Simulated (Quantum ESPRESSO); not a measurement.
**E(M) of FeAgO2**

Aim: the energy of FeAgO2 as a function of the total spin moment of its primitive cell.

Method: LDA; plane waves with GBRV 1.5 LDA potentials, no spin-orbit coupling, in Quantum ESPRESSO 7.5.

## (1) The structure

Symmetry: R-3m, No. 166, trigonal system. The conventional cell has a = 3.039 Å, b = 3.039 Å, c = 18.590 Å, α = 90.00°, β = 90.00°, γ = 120.00°. Nearest to Fe lie 6 O at 2.04 Å. Ag has 2 O at 2.07 Å nearest. Nearest to O lie 3 Fe at 2.04 Å and 1 Ag at 2.07 Å. Farther neighbours and most contacts between anions are not listed.

The cell comes from the Crystallography Open Database.

## (2) The free run

Contents of pw.in:

```
&CONTROL
  calculation = 'scf'
  prefix = 'pwscf'
  outdir = './tmp'
  pseudo_dir = './pseudo'
  disk_io = 'nowf'
/
&SYSTEM
  ibrav = 0
  nat = 4
  ntyp = 3
  ecutwfc = 40
  ecutrho = 280
  nbnd = 34
  occupations = 'smearing'
  smearing = 'fd'
  degauss = 0.00999582
  nspin = 2
  starting_magnetization(1) = 0.25
  starting_magnetization(2) = 0
  starting_magnetization(3) = 0
/
&ELECTRONS
  conv_thr = 8d-09
  electron_maxstep = 150
  mixing_beta = 0.3
/
ATOMIC_SPECIES
Fe     55.8450 fe_lda_v1.5.uspp.F.UPF
Ag    107.8682 ag_lda_v1.4.uspp.F.UPF
O      15.9990 o_lda_v1.2.uspp.F.UPF
CELL_PARAMETERS bohr
   2.8715333327    1.6578805425   11.7100028857
  -2.8715333327    1.6578805425   11.7100028857
   0.0000000000   -3.3157610852   11.7100028857
ATOMIC_POSITIONS crystal
Fe      0.5000000000    0.5000000000    0.5000000000
Ag      0.0000000000    0.0000000000    0.0000000000
O       0.1112000000    0.1112000000    0.1112000000
O       0.8888000000    0.8888000000    0.8888000000
K_POINTS automatic
8 8 8 0 0 0
```

The run is started by

```
$ OMP_NUM_THREADS=1 mpirun -n 2 pw.x -nk 2 -in pw.in > pw.out
```

What it wrote:

```text
Program PWSCF v.7.5 starts

     Message from routine setup:
     using ibrav=0 with symmetry is DISCOURAGED, use correct ibrav instead

     K-points division:     npool     =       2
     Subspace diagonalization in iterative solution of the eigenvalue problem:

     G-vector sticks info
     --------------------
     sticks:   dense  smooth     PW     G-vecs:    dense   smooth      PW
     Sum        1513     865    297                26475    11465    2301

     Using Slab Decomposition

     bravais-lattice index     =            0
     lattice parameter (alat)  =      12.1704  a.u.
     unit-cell volume          =     334.4840 (a.u.)^3
     number of atoms/cell      =            4
     number of atomic types    =            3
     number of electrons       =        47.00
     number of Kohn-Sham states=           34
     kinetic-energy cutoff     =      40.0000  Ry
     charge density cutoff     =     280.0000  Ry
     scf convergence threshold =      8.0E-09
     mixing beta               =       0.3000
     number of iterations used =            8  plain     mixing
     Exchange-correlation= SLA  PZ   NOGX NOGC
                           (   1   1   0   0   0   0   0)

     celldm(1)=  12.170392  celldm(2)=   0.000000  celldm(3)=   0.000000
     celldm(4)=   0.000000  celldm(5)=   0.000000  celldm(6)=   0.000000

     crystal axes: (cart. coord. in units of alat)
               a(1) = (   0.235944   0.136222   0.962171 )
               a(2) = (  -0.235944   0.136222   0.962171 )
               a(3) = (   0.000000  -0.272445   0.962171 )

     reciprocal axes: (cart. coord. in units 2 pi/alat)
               b(1) = (  2.119145  1.223489  0.346439 )
               b(2) = ( -2.119145  1.223489  0.346439 )
               b(3) = ( -0.000000 -2.446978  0.346439 )

     PseudoPot. # 1 for Fe read from file:
     fe_lda_v1.5.uspp.F.UPF
     Pseudo is Ultrasoft + core correction, Zval = 16.0
     Generated by new atomic code, or converted to UPF format
     Using radial grid of  861 points,  6 beta functions with:
                l(1) =   0
                l(2) =   0
                l(3) =   1
                l(4) =   1
                l(5) =   2
                l(6) =   2
     Q(r) pseudized with  8 coefficients,  rinner =    1.000   1.000   1.000
                                                       1.000   1.000

     PseudoPot. # 2 for Ag read from file:
     ag_lda_v1.4.uspp.F.UPF
     Pseudo is Ultrasoft + core correction, Zval = 19.0
     Generated by new atomic code, or converted to UPF format
     Using radial grid of  887 points,  6 beta functions with:
                l(1) =   0
                l(2) =   0
                l(3) =   1
                l(4) =   1
                l(5) =   2
                l(6) =   2
     Q(r) pseudized with  6 coefficients,  rinner =    1.300   1.300   1.300
                                                       1.300   1.300

     PseudoPot. # 3 for O  read from file:
     o_lda_v1.2.uspp.F.UPF
     Pseudo is Ultrasoft + core correction, Zval =  6.0
     Generated by new atomic code, or converted to UPF format
     Using radial grid of  737 points,  5 beta functions with:
                l(1) =   0
                l(2) =   0
                l(3) =   1
                l(4) =   1
                l(5) =   2
     Q(r) pseudized with  8 coefficients,  rinner =    0.900   0.900   0.900
                                                       0.900   0.900

     atomic species   valence    mass     pseudopotential
     Fe               16.00    55.84500     Fe( 1.00)
     Ag               19.00   107.86820     Ag( 1.00)
     O                 6.00    15.99900     O ( 1.00)

     Starting magnetic structure
     atomic species   magnetization
     Fe              0.250
     Ag              0.000
     O               0.000

     12 Sym. Ops., with inversion, found

   Cartesian axes

     site n.     atom                  positions (alat units)
         1        Fe     tau(   1) = (   0.0000000  -0.0000000   1.4432571  )
         2        Ag     tau(   2) = (   0.0000000   0.0000000   0.0000000  )
         3        O      tau(   3) = (   0.0000000  -0.0000000   0.3209804  )
         4        O      tau(   4) = (  -0.0000000  -0.0000000   2.5655338  )

     number of k points=    65  Fermi-Dirac smearing, width (Ry)=  0.0100
                       cart. coord. in units 2pi/alat
        k(    1) = (   0.0000000   0.0000000   0.0000000), wk =   0.0019531
        k(    2) = (  -0.0000000  -0.3058723   0.0433048), wk =   0.0117188
        k(    3) = (  -0.0000000  -0.6117445   0.0866097), wk =   0.0117188
        k(    4) = (  -0.0000000  -0.9176168   0.1299145), wk =   0.0117188
        k(    5) = (   0.0000000   1.2234890  -0.1732193), wk =   0.0058594
        [... 60 further k-points ...]

     Dense  grid:    26475 G-vectors     FFT dimensions: (  72,  72,  72)

     Smooth grid:    11465 G-vectors     FFT dimensions: (  50,  50,  50)

     Check: negative core charge=   -0.000026
     Generating pointlists ...
     new r_m :   0.1304 (alat units)  1.5864 (a.u.) for type    1
     new r_m :   0.1324 (alat units)  1.6114 (a.u.) for type    2
     new r_m :   0.1304 (alat units)  1.5864 (a.u.) for type    3

     Initial potential from superposition of free atoms

     starting charge      45.5000, renormalised to      47.0000
     Starting wfcs are   34 randomized atomic wfcs

     Self-consistent Calculation

     iteration #  1     ecut=    40.00 Ry     beta= 0.30
     Davidson diagonalization with overlap
     ethr =  1.00E-02,  avg # of iterations =  5.4

     total energy              =    -592.78940614 Ry
     estimated scf accuracy    <      41.66469218 Ry

     total magnetization       =     0.13 Bohr mag/cell
     absolute magnetization    =     0.47 Bohr mag/cell

     iteration #  2     ecut=    40.00 Ry     beta= 0.30
     Davidson diagonalization with overlap
     ethr =  1.00E-02,  avg # of iterations =  4.5

     total energy              =    -606.92366933 Ry
     estimated scf accuracy    <      98.78093678 Ry

     total magnetization       =     0.09 Bohr mag/cell
     absolute magnetization    =     0.15 Bohr mag/cell

     iteration #  3     ecut=    40.00 Ry     beta= 0.30
     Davidson diagonalization with overlap
     ethr =  1.00E-02,  avg # of iterations =  4.3

     total energy              =    -609.87989451 Ry
     estimated scf accuracy    <      12.31777544 Ry

     total magnetization       =     2.51 Bohr mag/cell
     absolute magnetization    =     2.55 Bohr mag/cell

     [... further iterations left out ...]

     iteration # 18     ecut=    40.00 Ry     beta= 0.30
     Davidson diagonalization with overlap
     ethr =  4.50E-09,  avg # of iterations =  2.0

     total energy              =    -610.51697319 Ry
     estimated scf accuracy    <       0.00000031 Ry

     total magnetization       =     3.76 Bohr mag/cell
     absolute magnetization    =     3.76 Bohr mag/cell

     iteration # 19     ecut=    40.00 Ry     beta= 0.30
     Davidson diagonalization with overlap
     ethr =  6.53E-10,  avg # of iterations =  2.5

     total energy              =    -610.51697419 Ry
     estimated scf accuracy    <       0.00000004 Ry

     total magnetization       =     3.77 Bohr mag/cell
     absolute magnetization    =     3.77 Bohr mag/cell

     iteration # 20     ecut=    40.00 Ry     beta= 0.30
     Davidson diagonalization with overlap
     ethr =  8.43E-11,  avg # of iterations =  2.2

     total energy              =    -610.51697430 Ry
     estimated scf accuracy    <       0.00000003 Ry

     total magnetization       =     3.77 Bohr mag/cell
     absolute magnetization    =     3.77 Bohr mag/cell

     iteration # 21     ecut=    40.00 Ry     beta= 0.30
     Davidson diagonalization with overlap
     ethr =  6.30E-11,  avg # of iterations =  2.0

     Magnetic moment per site  (integrated on atomic sphere of radius R)
     atom   1 (R=0.130)  charge= 13.1944  magn=  3.1169
     atom   2 (R=0.132)  charge= 15.3229  magn=  0.0182
     atom   3 (R=0.130)  charge=  5.4972  magn=  0.1514
     atom   4 (R=0.130)  charge=  5.4972  magn=  0.1514

     End of self-consistent calculation

     Number of k-points >= 100: set verbosity='high' to print the bands.

     the Fermi energy is    11.5383 ev

!    total energy              =    -610.51697439 Ry
     estimated scf accuracy    <          1.8E-09 Ry
     smearing contrib. (-TS)   =      -0.01750372 Ry
     internal energy E=F+TS    =    -610.49947066 Ry

     The total energy is F=E-TS. E is the sum of the following terms:
     one-electron contribution =    -319.49465148 Ry
     hartree contribution      =     180.63941648 Ry
     xc contribution           =     -71.57252882 Ry
     ewald contribution        =    -400.07170684 Ry

     total magnetization       =     3.77 Bohr mag/cell
     absolute magnetization    =     3.77 Bohr mag/cell

     convergence has been achieved in  21 iterations

=------------------------------------------------------------------------------=
   JOB DONE.
=------------------------------------------------------------------------------=
```

Run time: 7.6 min. Hardware: 2 MPI ranks of Intel Xeon Platinum 8259CL at 2.50GHz (Skylake/Cascade Lake), shared host; peak memory 0.41 GiB; 15 min of CPU time.

Spin moment in the atom's sphere by atom:

```
atom  spin moment in the atom's sphere (μB)
 Fe1                                   3.12
 Ag2                                   0.02
  O3                                   0.15
  O4                                   0.15
```

Numbers from this step:

* smearing term TS: 0.2382 eV
* magnetization: 3.768 μB
* absolute magnetization: 3.77 μB
* final state: ferromagnetic

## (3) Moment fixed at 0 μB

The two spin channels are filled to separate Fermi energies, so that the total moment meets the target. Half of the up one less the down one is the slope dE/dM.

Edit pw.in of step 2 so:

```diff
@@ -13,3 +13,3 @@
   ecutrho = 280
-  nbnd = 34
+  nbnd = 35
   occupations = 'smearing'
@@ -18,5 +18,6 @@
   nspin = 2
-  starting_magnetization(1) = 0.25
+  starting_magnetization(1) = 0.0125
   starting_magnetization(2) = 0
   starting_magnetization(3) = 0
+  tot_magnetization = 0
 /
```

What it wrote:

```text
     [... lines left out ...]
Program PWSCF v.7.5 starts
     [... lines left out ...]
     number of atoms/cell      =            4
     [... lines left out ...]
     number of electrons       =        47.00 (up:  23.50, down:  23.50)
     number of Kohn-Sham states=           35
     kinetic-energy cutoff     =      40.0000  Ry
     charge density cutoff     =     280.0000  Ry
     scf convergence threshold =      8.0E-09
     [... lines left out ...]
     12 Sym. Ops., with inversion, found
     [... lines left out ...]
     number of k points=    65  Fermi-Dirac smearing, width (Ry)=  0.0100
     [... lines left out ...]
     iteration # 17     ecut=    40.00 Ry     beta= 0.30
     [... lines left out ...]
     Magnetic moment per site  (integrated on atomic sphere of radius R)
     atom   1 (R=0.130)  charge= 13.2609  magn=  0.0001
     atom   2 (R=0.132)  charge= 15.3234  magn= -0.0000
     atom   3 (R=0.130)  charge=  5.4544  magn= -0.0000
     atom   4 (R=0.130)  charge=  5.4544  magn= -0.0000
     [... lines left out ...]
     the spin up/dw Fermi energies are    11.2554   11.2554 ev
!    total energy              =    -610.50169424 Ry
     estimated scf accuracy    <          3.3E-09 Ry
     smearing contrib. (-TS)   =      -0.02176888 Ry
     [... lines left out ...]
     total magnetization       =    -0.00 Bohr mag/cell
     absolute magnetization    =     0.00 Bohr mag/cell
     convergence has been achieved in  17 iterations
```

Wall time 6.3 min (2 MPI ranks); peak memory 0.41 GiB.

Numbers from this step:

```
magnetization                                 : 0 μB
absolute magnetization                        : 0 μB
half the difference of the two Fermi energies : 0 meV
largest moment                                : 0 μB
```

## (4) Moment fixed at 0.848 μB

Edit pw.in of step 3 so:

```diff
@@ -18,6 +18,6 @@
   nspin = 2
-  starting_magnetization(1) = 0.0125
+  starting_magnetization(1) = 0.053
   starting_magnetization(2) = 0
   starting_magnetization(3) = 0
-  tot_magnetization = 0
+  tot_magnetization = 0.848
 /
```

What it wrote:

```text
     [... lines left out ...]
Program PWSCF v.7.5 starts
     [... lines left out ...]
     number of atoms/cell      =            4
     [... lines left out ...]
     number of electrons       =        47.00 (up:  23.92, down:  23.08)
     number of Kohn-Sham states=           35
     kinetic-energy cutoff     =      40.0000  Ry
     charge density cutoff     =     280.0000  Ry
     scf convergence threshold =      8.0E-09
     [... lines left out ...]
     12 Sym. Ops., with inversion, found
     [... lines left out ...]
     number of k points=    65  Fermi-Dirac smearing, width (Ry)=  0.0100
     [... lines left out ...]
     iteration # 17     ecut=    40.00 Ry     beta= 0.30
     [... lines left out ...]
     Magnetic moment per site  (integrated on atomic sphere of radius R)
     atom   1 (R=0.130)  charge= 13.2583  magn=  0.8262
     atom   2 (R=0.132)  charge= 15.3241  magn= -0.0099
     atom   3 (R=0.130)  charge=  5.4559  magn= -0.0190
     atom   4 (R=0.130)  charge=  5.4559  magn= -0.0190
     [... lines left out ...]
     the spin up/dw Fermi energies are    11.1406   11.4944 ev
!    total energy              =    -610.50834609 Ry
     estimated scf accuracy    <          1.2E-09 Ry
     smearing contrib. (-TS)   =      -0.01757922 Ry
     [... lines left out ...]
     total magnetization       =     0.85 Bohr mag/cell
     absolute magnetization    =     0.97 Bohr mag/cell
     convergence has been achieved in  17 iterations
```

Elapsed: 6.5 min, on 2 MPI ranks; peak memory 0.41 GiB; 13 min of CPU time.

Spin moment in the atom's sphere by atom:

```
atom  spin moment in the atom's sphere (μB)
 Fe1                                  0.826
 Ag2                                 -0.010
  O3                                 -0.019
  O4                                 -0.019
```

This step gave:

```yaml
magnetization: 0.848 μB
absolute_magnetization: 0.973 μB
half_the_difference_of_the_two_fermi_energies: -176.9 meV
```

[end of part 1 of 2]

[Logs and program files are shortened in this print: banners, set-up blocks, solver, clock and traceback lines can be left out without a mark of their own.]

[Logs are printed without paths, hosts, clocks, repeated set-up lines and the standing remarks that a program may print on its own settings, such as how far it seeks lower states.]

[Hosts, paths, dates, database ids (printed as entryN), source tags and the programs' standing remarks are cut or masked in the printed files.]

[Where a cell is said to come from a database of computed structures, the database is the Materials Project.]
